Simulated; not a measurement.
## GaSb (F-43m): energy less the reference against strain, fitted and tested on a withheld row

The database entry behind the starting cell differs from later determinations by our own check (about 0.4 % long), so it need not match the best structure at ambient conditions.

System: GaSb (F-43m), 1 Ga and 1 Sb in the cell. From the study “GaSb (F-43m) under biaxial strain in the (001) plane”.

Method: DFT LDA, scalar-relativistic, plane waves, PAW; PAW set soft_1. Settings shared by all rows: cutoff 420 eV, 12×12×12 k-mesh, Gaussian occupations. Spin-orbit coupling is left out, which can matter for the heavy elements here. The PAW files were made for PBE; the program adapts parts of them to the functional of the run, but their partial waves stay those of PBE, an approximation that was not tested in this session. Only the zone centre was solved, so an instability at another wavevector cannot show here. The k mesh is shifted off Γ, so the gap on the mesh misses a band edge that lies there. The shift also lowers the symmetry that the program can use, which splits degenerate modes slightly; labels are left out.

Stress is positive in compression; energies are extrapolated to zero smearing, and E0 is that at rest; the edges not held and the atoms are relaxed in each cell; all runs use 12×12×12 k points and Gaussian smearing of 0.015 eV.

Computed values, one withheld:

| strain (%) | energy less the reference (meV/atom) |
| --- | --- |
| -4 | ? |
| -3 | 15.08 |
| -2 | 6.53 |
| -1 | 1.59 |
| 0 | 0.00 |
| 1 | 1.53 |
| 2 | 5.93 |
| 3 | 12.99 |
| 4 | 22.49 |

Q: Fit the rows given and predict the energy less the reference at strain = -4 %.

**Law.** Counted from rest, the energy starts with the square of the strain, and a cubic term holds the first anharmonic part. In symbols, E = c2 x² + c3 x³, x in %, with energy less the reference in meV/atom.

**Fit.** Least squares on 7 rows gives c2 = 1.5594 and c3 = -0.03848.

| strain (%) | computed | fit | computed − fit |
| --- | --- | --- | --- |
| -3 | 15.08 | 15.074 | 0.006 |
| -2 | 6.53 | 6.545 | -0.015 |
| -1 | 1.59 | 1.598 | -0.008 |
| 1 | 1.53 | 1.521 | 0.009 |
| 2 | 5.93 | 5.930 | 0.000 |
| 3 | 12.99 | 12.996 | -0.006 |
| 4 | 22.49 | 22.488 | 0.002 |

The cubic term is negative, so stretching costs less than compression of the same size.

**Prediction.** At strain = -4 % the law predicts 27.413 meV/atom. The computed value is 27.47 meV/atom, 0.057 above the prediction. The row lies beyond the fitted rows, so this is an extrapolation. The miss is 7 times the rms residual of the fit, 0.008.

Wall times in the study that this comes from, which may hold more runs than are used here (LDA, GaSb, 2 atoms, k-mesh 12×12×12, cutoff 420 eV), all on 4 threads of Arm Neoverse V1, shared host:

| run | runs | wall time |
| --- | --- | --- |
| cell relaxation | 10 | 9.3 to 51 s each |
| DFPT phonons | 9 | 42 s to 1.8 min each |

[Hosts, paths, dates, database ids (printed as entryN), source tags and the programs' standing remarks are cut or masked in the printed files.]
